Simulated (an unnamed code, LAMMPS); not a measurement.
# Settings and their price: glassy 74SiO2-21Na2O-5TiO2 (mol %) (117 atoms)

Density of this cell: 2.44 g/cm³. The cell holds 117 atoms: 29 Si, 16 Na, 2 Ti and 70 O. Cell: a = 11.774 Å, b = 11.774 Å, c = 11.774 Å, α = 90.0°, β = 90.0°, γ = 90.0°. 117 atoms (29 Si, 16 Na, 2 Ti, 70 O) placed at random at 2.42 g/cm³, melted at 4000 K for 10 ps at fixed volume with the Morse and Coulomb pair potential with partial charges (Pedone, Malavasi, Menziani, Cormack and Segre, J. Phys. Chem. B 110, 11780 (2006)). Quenched from 4000 K to 300 K at 8 K/ps and fixed volume, held 10 ps at zero pressure, then minimised at fixed cell.

Geometry: as built.

Reference run: Kohn-Sham DFT, PBE, PAW (set soft_2), plane waves (unnamed code), cutoff 420 eV, Γ point, fixed occupations.

| Item | Value |
| --- | --- |
| r.m.s. force component | 0.8363 eV/Å |
| pressure | 5.092 GPa |
| gap (highest filled to lowest empty level) | 1.297 eV |
| SCF cycles | 11 |
| time | 6.5 s on 8 threads of AMD EPYC 9R45, shared host |

**Question.** The same geometry is run again with each of these changes. How far do the results move, and how long does each run take?
- accuracy high
- cutoff 500 eV
- functional r2SCAN (500 eV)
- spin polarised
- support functions low
- own harder PAW set (930 eV)
- k-mesh 2×2×2

Each row is set against the plane-wave reference (Kohn-Sham DFT, PBE, PAW (set soft_2), plane waves; r.m.s. force component 0.836 eV/Å). Energies are set beside the reference only for runs with its functional, potentials and electron count. The program adds a Pulay correction for the finite basis to its stress, so pressure follows the cutoff otherwise than in a code without one. Times are for 8 threads of AMD EPYC 9R45, shared host. The reference's time includes grids, which some other runs skip.

| run | Δ force, r.m.s. (meV/Å) | share of r.m.s. force (%) | Δ energy (meV/atom) | Δ pressure (GPa) | Δ gap (eV) | cycles | time | host memory (GiB) |
| --- | --- | --- | --- | --- | --- | --- | --- | --- |
| reference | - | - | - | - | - | 11 | 6.5 s | 2.5 |
| accuracy high | 0.009 | 0.0011 | 0 | 0 | 0 | 13 | 7.1 s | 2.6 |
| cutoff 500 eV | 0.413 | 0.0494 | -3.05 | 0.0112 | 2.0e-4 | 11 | 7.7 s | 3.1 |
| functional r2SCAN (500 eV) | 129 | 15.4 | - | -4.24 | 0.276 | 11 | 14 s | 5.0 |
| spin polarised § | 0.013 | 0.0016 | 0 | 0 | -1.0e-4 | 15 | 32 s | 3.7 |
| support functions low | 0.694 | 0.0829 | -4.60 | 0.0017 | 5.0e-4 | 14 | 45 s | 4.5 |
| own harder PAW set (930 eV) | 5.06 | 0.605 | - | -0.0639 | -0.0028 | 15 | 21 s | 7.5 |
| k-mesh 2×2×2 | 1.94 | 0.232 | -0.213 | 0.0022 | -0.0094 | 11 | 60 s | 12 |

§ No starting moments were typed, so this run doesn't test for magnetism.

Among the changes of functional, dispersion, potentials or spin set against this reference that can be judged, functional r2SCAN (500 eV) moves the forces most, by 129 meV/Å r.m.s. (15 %). Left aside, for changing more than the model or being in doubt: spin polarised (0.013 meV/Å). Among numerical settings the force difference runs from 0.009 meV/Å (accuracy high) to 1.9 meV/Å (k-mesh 2×2×2). At 117 atoms the run with support functions low takes roughly 6.8 times the time of plane waves (whose run also made extra analyses, so the like-for-like ratio is larger), in 14 SCF cycles against 11. Differences between support functions and plane waves include what basis error the plane-wave run still has. 

[Hosts, paths, dates, database ids (printed as entryN), source tags and the programs' standing remarks are cut or masked in the printed files.]
